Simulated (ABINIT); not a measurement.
# Quasiparticle gap of InS (Pnnm) in ABINIT, part 2 of 3

Aim: the G0W0 gap of InS (Pnnm) on LDA, step by step.

ABINIT 10.8.3; LDA and many-body steps on it, plane waves. Known limits of the many-body steps: not at the basis limit; no spin-orbit coupling; coarse k mesh.

So far. Step 2 (Ground state): The gap is indirect, with the least direct gap 0.79 eV higher.

The database entry behind the starting cell differs from later determinations by our own check (old, unrefined inner coordinates), so it need not match the best structure at ambient conditions.

## (3) Bands along the symmetry lines

Level of this step: DFT, LDA, plane waves, norm-conserving pseudopotentials (ABINIT).

The cheap functional maps the bands first; the places of the edges decide which points the dearer methods must see.

run.abi

```
acell 3*1.0 Angstrom
rprim 
  4.443000000000 0.000000000000 0.000000000000
  0.000000000000 10.642000000000 0.000000000000
  0.000000000000 0.000000000000 3.940000000000
ntypat 2
znucl 49 16
natom 8
typat 1 1 1 1 2 2 2 2
xred 
  0.125000000000 0.121000000000 0.000000000000
  0.875000000000 0.879000000000 0.000000000000
  0.625000000000 0.379000000000 0.500000000000
  0.375000000000 0.621000000000 0.500000000000
  0.995000000000 0.355000000000 0.000000000000
  0.005000000000 0.645000000000 0.000000000000
  0.495000000000 0.145000000000 0.500000000000
  0.505000000000 0.855000000000 0.500000000000
pp_dirpath "pseudos"
pseudos "In.upf, S.upf"
ecut 33
iscf -2
irdden 1
kptopt 0
nkpt 52
kpt 
  0.00000000 0.00000000 0.00000000
  0.12500000 0.00000000 0.00000000
  0.25000000 0.00000000 0.00000000
  0.37500000 0.00000000 0.00000000
  0.50000000 0.00000000 0.00000000
  0.50000000 0.12500000 0.00000000
  0.50000000 0.25000000 0.00000000
  0.50000000 0.37500000 0.00000000
  0.50000000 0.50000000 0.00000000
  0.37500000 0.50000000 0.00000000
  0.25000000 0.50000000 0.00000000
  0.12500000 0.50000000 0.00000000
  0.00000000 0.50000000 0.00000000
  0.00000000 0.37500000 0.00000000
  0.00000000 0.25000000 0.00000000
  0.00000000 0.12500000 0.00000000
  0.00000000 0.00000000 0.00000000
  0.00000000 0.00000000 0.12500000
  0.00000000 0.00000000 0.25000000
  0.00000000 0.00000000 0.37500000
  0.00000000 0.00000000 0.50000000
  0.12500000 0.00000000 0.50000000
  0.25000000 0.00000000 0.50000000
  0.37500000 0.00000000 0.50000000
  0.50000000 0.00000000 0.50000000
  0.50000000 0.12500000 0.50000000
  0.50000000 0.25000000 0.50000000
  0.50000000 0.37500000 0.50000000
  0.50000000 0.50000000 0.50000000
  0.37500000 0.50000000 0.50000000
  0.25000000 0.50000000 0.50000000
  0.12500000 0.50000000 0.50000000
  0.00000000 0.50000000 0.50000000
  0.00000000 0.37500000 0.50000000
  0.00000000 0.25000000 0.50000000
  0.00000000 0.12500000 0.50000000
  0.00000000 0.00000000 0.50000000
  0.50000000 0.00000000 0.00000000
  0.50000000 0.00000000 0.12500000
  0.50000000 0.00000000 0.25000000
  0.50000000 0.00000000 0.37500000
  0.50000000 0.00000000 0.50000000
  0.00000000 0.50000000 0.00000000
  0.00000000 0.50000000 0.12500000
  0.00000000 0.50000000 0.25000000
  0.00000000 0.50000000 0.37500000
  0.00000000 0.50000000 0.50000000
  0.50000000 0.50000000 0.00000000
  0.50000000 0.50000000 0.12500000
  0.50000000 0.50000000 0.25000000
  0.50000000 0.50000000 0.37500000
  0.50000000 0.50000000 0.50000000
istwfk *1
nband 61
nbdbuf 2
tolwfr 1e-08
nstep 40
prtwf 0
prtvol 0
indata_prefix "in"
outdata_prefix "out"
tmpdata_prefix "tmp"
```

On the command line:

```bash
> OMP_NUM_THREADS=1 mpirun -n 4 abinit run.abi > log
```

Numbers of over 12 decimals in the logs are rounded to 6 here.

What it wrote:

```text
.Version 10.8.3 of ABINIT. v10.8.2 released Aug 2026.

 Symmetries : space group Pn n m (# 58); Bravais oP (primitive ortho.)
[... echo of the input left out ...]
== DATASET  1 ==================================================================
-   mpi_nproc: 4, omp_nthreads: 1 (-1 if OMP is not activated)

--- !DatasetInfo
iteration_state: {dtset: 1, }
dimensions: {natom: 8, nkpt: 52, mband: 61, nsppol: 1, nspinor: 1, nspden: 1, mpw: 11428, }
cutoff_energies: {ecut:  33.0, pawecutdg:  -1.0, }
electrons: {nelect:   1.08000000E+02, charge:   0.00000000E+00, occopt:   1.00000000E+00, tsmear:   1.00000000E-02, }

 Real(R)+Recip(G) space primitive vectors, cartesian coordinates (Bohr,Bohr^-1):
 R(1)=  8.3960532  0.0000000  0.0000000  G(1)=  0.1191036  0.0000000  0.0000000
 R(2)=  0.0000000 20.1104654  0.0000000  G(2)=  0.0000000  0.0497254  0.0000000
 R(3)=  0.0000000  0.0000000  7.4455209  G(3)=  0.0000000  0.0000000  0.1343089
 Unit cell volume ucvol=  1.2571653E+03 bohr^3
 Angles (23,13,12)=  9.00000000E+01  9.00000000E+01  9.00000000E+01 degrees

 getcut: wavevector=  0.0000  0.0000  0.0000  ngfft=  45 108  40
         ecut(hartree)=     33.000   => boxcut(ratio)=   2.02654

--- Pseudopotential description ------------------------------------------------
- In Generated using ONCVPSP code by D. R. Hamann
- 49.00000  21.00000  180309                  znucl, zion, pspdat
12 -1012 2 -1 1894                            pspcod,pspxc,lmax,lloc,mmax
     nproj     2     2     2
  pspatm : epsatm=   33.93291270
         --- l  ekb(1:nproj) -->
             0    8.377455   -0.565121
             1    2.447487   -1.211193
             2   -3.400789   -0.970230
 pspatm: atomic psp has been read  and splines computed

- S Generated using ONCVPSP code by D. R. Hamann
- 16.00000   6.00000  180309                  znucl, zion, pspdat
12 -1012 2 -1 1132                            pspcod,pspxc,lmax,lloc,mmax
     nproj     2     2     2
  pspatm : epsatm=    8.64647033
         --- l  ekb(1:nproj) -->
[...]
pspatm: atomic psp has been read  and splines computed

--------------------------------------------------------------------------------

================================================================================
 prteigrs : about to open file out_EIG
 Non-SCF case, kpt    1 (  0.00000  0.00000  0.00000), residuals and eigenvalues=
  3.38E-09  5.82E-09  5.53E-09  3.12E-09  9.83E-09  6.58E-09  7.63E-09  1.63E-09
  5.73E-09  9.34E-09  1.73E-09  2.42E-09  9.10E-09  1.87E-09  8.14E-09  7.12E-09
  8.07E-09  1.76E-09  3.31E-09  4.21E-09  3.04E-09  5.90E-09  4.12E-09  8.01E-09
[...]
6.80E-09  2.92E-09  3.67E-09  1.08E-08  1.20E-05
 -4.0240E+00 -4.0239E+00 -4.0239E+00 -4.0239E+00 -2.5027E+00 -2.5027E+00
 -2.5027E+00 -2.5027E+00 -2.5024E+00 -2.5024E+00 -2.5024E+00 -2.5024E+00
 -2.5011E+00 -2.5011E+00 -2.5003E+00 -2.5003E+00 -3.4314E-01 -3.4029E-01
[...]
2.2449E-01  2.2449E-01  3.3675E-01  3.3675E-01  3.4830E-01  3.4830E-01
  4.1031E-01

--- !ResultsGS
iteration_state: {dtset: 1, }
comment   : Summary of ground state results
lattice_vectors:
- [  8.3960532,   0.0000000,   0.0000000, ]
- [  0.0000000,  20.1104654,   0.0000000, ]
- [  0.0000000,   0.0000000,   7.4455209, ]
lattice_lengths: [   8.39605,   20.11047,    7.44552, ]
lattice_angles: [ 90.000,  90.000,  90.000, ] # degrees, (23, 13, 12)
lattice_volume:   1.2571653E+03
convergence: {deltae:  0.000E+00, res2:  0.000E+00, residm:  9.990E-09, diffor:  0.000E+00, }
etotal    :  -8.41780827E+02
entropy   :   0.00000000E+00
fermie    :   1.86750392E-01
cartesian_stress_tensor: null
pressure_GPa: null
xred      :
- [  1.2500E-01,   1.2100E-01,   0.0000E+00, In]
- [  8.7500E-01,   8.7900E-01,   0.0000E+00, In]
- [  6.2500E-01,   3.7900E-01,   5.0000E-01, In]
- [  3.7500E-01,   6.2100E-01,   5.0000E-01, In]
- [  9.9500E-01,   3.5500E-01,   0.0000E+00,  S]
- [  5.0000E-03,   6.4500E-01,   0.0000E+00,  S]
- [  4.9500E-01,   1.4500E-01,   5.0000E-01,  S]
- [  5.0500E-01,   8.5500E-01,   5.0000E-01,  S]
cartesian_forces: null
force_length_stats: {min: null, max: null, mean: null, }

 Integrated electronic density in atomic spheres:
 ------------------------------------------------
 Atom  Sphere_radius  Integrated_density
[...]
================================================================================

 ----iterations are completed or convergence reached----

 Mean square residual over all n,k,spin=   50.976E-10; max=  99.898E-10
 reduced coordinates (array xred) for    8 atoms
[...]
0.495000000000      0.145000000000      0.500000000000
       0.505000000000      0.855000000000      0.500000000000

 cartesian coordinates (angstrom) at end:
    1      0.555375     1.287682     0.000000
    2      3.887625     9.354318     0.000000
    3      2.776875     4.033318     1.970000
[...]
7      2.199285     1.543090     1.970000
    8      2.243715     9.098910     1.970000
 length scales=  1.889726125908  1.889726125908  1.889726125908 bohr
              =  1.000000000000  1.000000000000  1.000000000000 angstroms
 prteigrs : about to open file out_EIG
 Eigenvalues (hartree) for nkpt=  52  k points:
 kpt#   1, nband= 61, wtk=  1.00000, kpt=  0.0000  0.0000  0.0000 (reduced coord)
[...]
kpt#   2, nband= 61, wtk=  1.00000, kpt=  0.1250  0.0000  0.0000 (reduced coord)
[...]
kpt#   3, nband= 61, wtk=  1.00000, kpt=  0.2500  0.0000  0.0000 (reduced coord)
[...]
kpt#  51, nband= 61, wtk=  1.00000, kpt=  0.5000  0.5000  0.3750 (reduced coord)
[...]
0.34121    0.34121    0.34207    0.34207    0.41420
 kpt#  52, nband= 61, wtk=  1.00000, kpt=  0.5000  0.5000  0.5000 (reduced coord)
[...]
-0.01441   -0.01441   -0.01154   -0.01154    0.04576    0.04576    0.05402    0.05402
   0.08956    0.08956    0.09038    0.09038    0.15473    0.15473    0.22449    0.22449
   0.33675    0.33675    0.34830    0.34830    0.41031

== END DATASET(S) ==============================================================
================================================================================

 -outvars: echo values of variables after computation  --------
            nband          61
             nkpt          52
          spgroup          58
 [... the other variables as echoed above ...]

 Calculation completed.
```

Elapsed: 3.8 min, on 4 MPI ranks of Arm Neoverse V1, shared host; peak memory 0.89 GiB.

This step gave:

* gap: 0.5502 eV
* k of the valence top: 0.375, 0, 0
* k of the conduction bottom: 0, 0.375, 0
* least direct gap: 1.364 eV

The gap is 0.550 eV, −0.477 eV from the run before at this level.

The electronic bands at the labelled points (eV, zero at the top of the highest filled band):

```csv
point,band 51,band 52,band 53,band 54,band 55,band 56,band 57,band 58
Γ,-1.87,-1.38,-1.26,-1.03,1.08,2.23,2.99,3.26
halfway,-1.31,-1.27,-1.18,-0.53,1.76,2.20,2.71,3.02
X,-0.85,-0.85,-0.36,-0.36,1.69,1.69,2.92,2.92
halfway,-1.17,-1.17,-0.27,-0.27,1.66,1.66,2.87,2.87
S,-1.60,-1.60,-0.21,-0.21,1.60,1.60,2.94,2.94
halfway,-1.46,-1.46,-0.61,-0.61,1.36,1.36,2.76,2.76
Y,-1.50,-1.50,-1.18,-1.18,0.87,0.87,3.37,3.37
halfway,-1.73,-1.45,-1.32,-0.78,0.59,1.76,3.17,3.65
Γ,-1.87,-1.38,-1.26,-1.03,1.08,2.23,2.99,3.26
halfway,-1.55,-1.31,-1.25,-1.06,2.10,2.32,2.53,3.28
Z,-1.18,-1.18,-0.98,-0.98,1.79,1.79,2.65,2.65
halfway,-1.97,-1.97,-1.35,-1.35,2.24,2.24,2.74,2.74
U,-2.69,-2.69,-2.06,-2.06,1.94,1.94,3.69,3.69
halfway,-2.52,-2.52,-1.62,-1.62,1.40,1.40,3.77,3.77
R,-2.83,-2.83,-1.08,-1.08,0.81,0.81,3.87,3.87
halfway,-1.83,-1.83,-1.17,-1.17,1.36,1.36,3.08,3.08
T,-1.40,-1.40,-0.94,-0.94,1.74,1.74,2.59,2.59
halfway,-1.28,-1.28,-0.96,-0.96,1.79,1.79,2.57,2.57
Z,-1.18,-1.18,-0.98,-0.98,1.79,1.79,2.65,2.65
jump to X,-0.85,-0.85,-0.36,-0.36,1.69,1.69,2.92,2.92
halfway,-1.51,-1.51,-0.98,-0.98,2.22,2.22,3.29,3.29
U,-2.69,-2.69,-2.06,-2.06,1.94,1.94,3.69,3.69
jump to Y,-1.50,-1.50,-1.18,-1.18,0.87,0.87,3.37,3.37
halfway,-1.68,-1.68,-0.81,-0.81,1.43,1.43,3.09,3.09
T,-1.40,-1.40,-0.94,-0.94,1.74,1.74,2.59,2.59
jump to S,-1.60,-1.60,-0.21,-0.21,1.60,1.60,2.94,2.94
```

## (4) Empty states on the mesh, 4×1×4 mesh, 166 bands

The sums over transitions need many empty states on a uniform mesh; this step solves for them.

run.abi

```
acell 3*1.0 Angstrom
rprim 
  4.443000000000 0.000000000000 0.000000000000
  0.000000000000 10.642000000000 0.000000000000
  0.000000000000 0.000000000000 3.940000000000
ntypat 2
znucl 49 16
natom 8
typat 1 1 1 1 2 2 2 2
xred 
  0.125000000000 0.121000000000 0.000000000000
  0.875000000000 0.879000000000 0.000000000000
  0.625000000000 0.379000000000 0.500000000000
  0.375000000000 0.621000000000 0.500000000000
  0.995000000000 0.355000000000 0.000000000000
  0.005000000000 0.645000000000 0.000000000000
  0.495000000000 0.145000000000 0.500000000000
  0.505000000000 0.855000000000 0.500000000000
pp_dirpath "pseudos"
pseudos "In.upf, S.upf"
ecut 33
ngkpt 4 1 4
nshiftk 1
shiftk 0 0 0
kptopt 1
chksymbreak 0
iscf -2
irdden 1
istwfk *1
nband 166
nbdbuf 14
tolwfr 1e-09
nstep 60
prtvol 0
indata_prefix "in"
outdata_prefix "out"
tmpdata_prefix "tmp"
```

What it wrote:

```text
.Version 10.8.3 of ABINIT. v10.8.2 released Aug 2026.

 Symmetries : space group Pn n m (# 58); Bravais oP (primitive ortho.)
[... echo of the input left out ...]
== DATASET  1 ==================================================================
-   mpi_nproc: 4, omp_nthreads: 1 (-1 if OMP is not activated)

--- !DatasetInfo
iteration_state: {dtset: 1, }
dimensions: {natom: 8, nkpt: 9, mband: 166, nsppol: 1, nspinor: 1, nspden: 1, mpw: 11428, }
cutoff_energies: {ecut:  33.0, pawecutdg:  -1.0, }
electrons: {nelect:   1.08000000E+02, charge:   0.00000000E+00, occopt:   1.00000000E+00, tsmear:   1.00000000E-02, }

 Real(R)+Recip(G) space primitive vectors, cartesian coordinates (Bohr,Bohr^-1):
 R(1)=  8.3960532  0.0000000  0.0000000  G(1)=  0.1191036  0.0000000  0.0000000
 R(2)=  0.0000000 20.1104654  0.0000000  G(2)=  0.0000000  0.0497254  0.0000000
 R(3)=  0.0000000  0.0000000  7.4455209  G(3)=  0.0000000  0.0000000  0.1343089
 Unit cell volume ucvol=  1.2571653E+03 bohr^3
 Angles (23,13,12)=  9.00000000E+01  9.00000000E+01  9.00000000E+01 degrees

 getcut: wavevector=  0.0000  0.0000  0.0000  ngfft=  45 108  40
         ecut(hartree)=     33.000   => boxcut(ratio)=   2.02654

--- Pseudopotential description ------------------------------------------------
- In Generated using ONCVPSP code by D. R. Hamann
- 49.00000  21.00000  180309                  znucl, zion, pspdat
12 -1012 2 -1 1894                            pspcod,pspxc,lmax,lloc,mmax
     nproj     2     2     2
  pspatm : epsatm=   33.93291270
         --- l  ekb(1:nproj) -->
             0    8.377455   -0.565121
             1    2.447487   -1.211193
             2   -3.400789   -0.970230
 pspatm: atomic psp has been read  and splines computed

- S Generated using ONCVPSP code by D. R. Hamann
- 16.00000   6.00000  180309                  znucl, zion, pspdat
12 -1012 2 -1 1132                            pspcod,pspxc,lmax,lloc,mmax
     nproj     2     2     2
  pspatm : epsatm=    8.64647033
         --- l  ekb(1:nproj) -->
[...]
pspatm: atomic psp has been read  and splines computed

--------------------------------------------------------------------------------

================================================================================
 prteigrs : about to open file out_EIG
 Non-SCF case, kpt    1 (  0.00000  0.00000  0.00000), residuals and eigenvalues=
  5.50E-10  7.27E-10  5.08E-10  5.04E-10  3.57E-10  4.96E-10  3.47E-10  4.55E-10
  5.61E-10  8.02E-10  4.77E-10  7.10E-10  2.57E-10  7.80E-10  1.48E-10  2.30E-10
  2.86E-10  4.41E-10  4.36E-10  3.62E-10  3.43E-10  3.16E-10  3.13E-10  3.52E-10
[...]
6.38E-06  1.29E-05  5.08E-06  1.20E-04  3.51E-05  1.59E-04
 -4.0240E+00 -4.0239E+00 -4.0239E+00 -4.0239E+00 -2.5027E+00 -2.5027E+00
 -2.5027E+00 -2.5027E+00 -2.5024E+00 -2.5024E+00 -2.5024E+00 -2.5024E+00
[...]
1.4321E+00  1.4372E+00  1.4373E+00  1.4402E+00  1.4505E+00  1.4590E+00
  1.4645E+00  1.4814E+00  1.4883E+00  1.4908E+00
 prteigrs : prtvol=0 or 1, do not print more k-points.

--- !ResultsGS
iteration_state: {dtset: 1, }
comment   : Summary of ground state results
lattice_vectors:
- [  8.3960532,   0.0000000,   0.0000000, ]
- [  0.0000000,  20.1104654,   0.0000000, ]
- [  0.0000000,   0.0000000,   7.4455209, ]
lattice_lengths: [   8.39605,   20.11047,    7.44552, ]
lattice_angles: [ 90.000,  90.000,  90.000, ] # degrees, (23, 13, 12)
lattice_volume:   1.2571653E+03
convergence: {deltae:  0.000E+00, res2:  0.000E+00, residm:  9.940E-10, diffor:  0.000E+00, }
etotal    :  -8.41780827E+02
entropy   :   0.00000000E+00
fermie    :   1.86750392E-01
cartesian_stress_tensor: null
pressure_GPa: null
xred      :
- [  1.2500E-01,   1.2100E-01,   0.0000E+00, In]
- [  8.7500E-01,   8.7900E-01,   0.0000E+00, In]
- [  6.2500E-01,   3.7900E-01,   5.0000E-01, In]
- [  3.7500E-01,   6.2100E-01,   5.0000E-01, In]
- [  9.9500E-01,   3.5500E-01,   0.0000E+00,  S]
- [  5.0000E-03,   6.4500E-01,   0.0000E+00,  S]
- [  4.9500E-01,   1.4500E-01,   5.0000E-01,  S]
- [  5.0500E-01,   8.5500E-01,   5.0000E-01,  S]
cartesian_forces: null
force_length_stats: {min: null, max: null, mean: null, }

 Integrated electronic density in atomic spheres:
 ------------------------------------------------
 Atom  Sphere_radius  Integrated_density
[...]
================================================================================

 ----iterations are completed or convergence reached----

 Mean square residual over all n,k,spin=   44.159E-11; max=  99.405E-11
 reduced coordinates (array xred) for    8 atoms
[...]
0.495000000000      0.145000000000      0.500000000000
       0.505000000000      0.855000000000      0.500000000000

 cartesian coordinates (angstrom) at end:
    1      0.555375     1.287682     0.000000
    2      3.887625     9.354318     0.000000
[...]
7      2.199285     1.543090     1.970000
    8      2.243715     9.098910     1.970000
 length scales=  1.889726125908  1.889726125908  1.889726125908 bohr
              =  1.000000000000  1.000000000000  1.000000000000 angstroms
 prteigrs : about to open file out_EIG
 Eigenvalues (hartree) for nkpt=   9  k points:
 kpt#   1, nband=166, wtk=  0.06250, kpt=  0.0000  0.0000  0.0000 (reduced coord)
[...]
1.29413    1.31252    1.32434    1.33151    1.33630    1.35928    1.36247    1.37440
   1.37468    1.38113    1.41123    1.42471    1.43208    1.43723    1.43730    1.44025
   1.45050    1.45904    1.46447    1.48141    1.48830    1.49085
 prteigrs : prtvol=0 or 1, do not print more k-points.

== END DATASET(S) ==============================================================
================================================================================

 -outvars: echo values of variables after computation  --------
            nband         166
             nkpt           9
          spgroup          58
 [... the other variables as echoed above ...]

 Calculation completed.
```

Run time: 3.6 min. Hardware: 4 MPI ranks; peak memory 0.67 GiB.

Numbers from this step:

| Property | Result |
| --- | --- |
| gap | 1.442 eV |
| k of the valence top | 0.5, 0, 0 |
| k of the conduction bottom | 0, 0, 0 |
| least direct gap | 2.052 eV |
| k points computed | 9 |
| lowest point of the top converged band, above the valence top | 30.88 eV |

On this mesh the gap is 1.442 eV. The earlier step found 1.027 eV, so this mesh misses an edge.

(Continued in part 3 of 3.)

[Paths, hosts, dates, memory and timing lines, banners, echoed tables and standing remarks are left out of the program output.]

[Logs are printed without paths, hosts, clocks, repeated set-up lines and the standing remarks that a program may print on its own settings, such as how far it seeks lower states.]

[Runs of the session that timed out or met a known fault of the program may be left out.]

[Hosts, paths, dates, database ids (printed as entryN), source tags and the programs' standing remarks are cut or masked in the printed files.]

[G0W0 gaps are taken among the corrected bands and points alone; a level outside them can change the order at an edge.]

[Where the unnamed code stands beside ABINIT at settings called matched, ABINIT's density can come from a denser mesh and the files from another edition; pairs whose starting gaps differed by over 0.03 eV were left out, so agreement reads better than it is.]
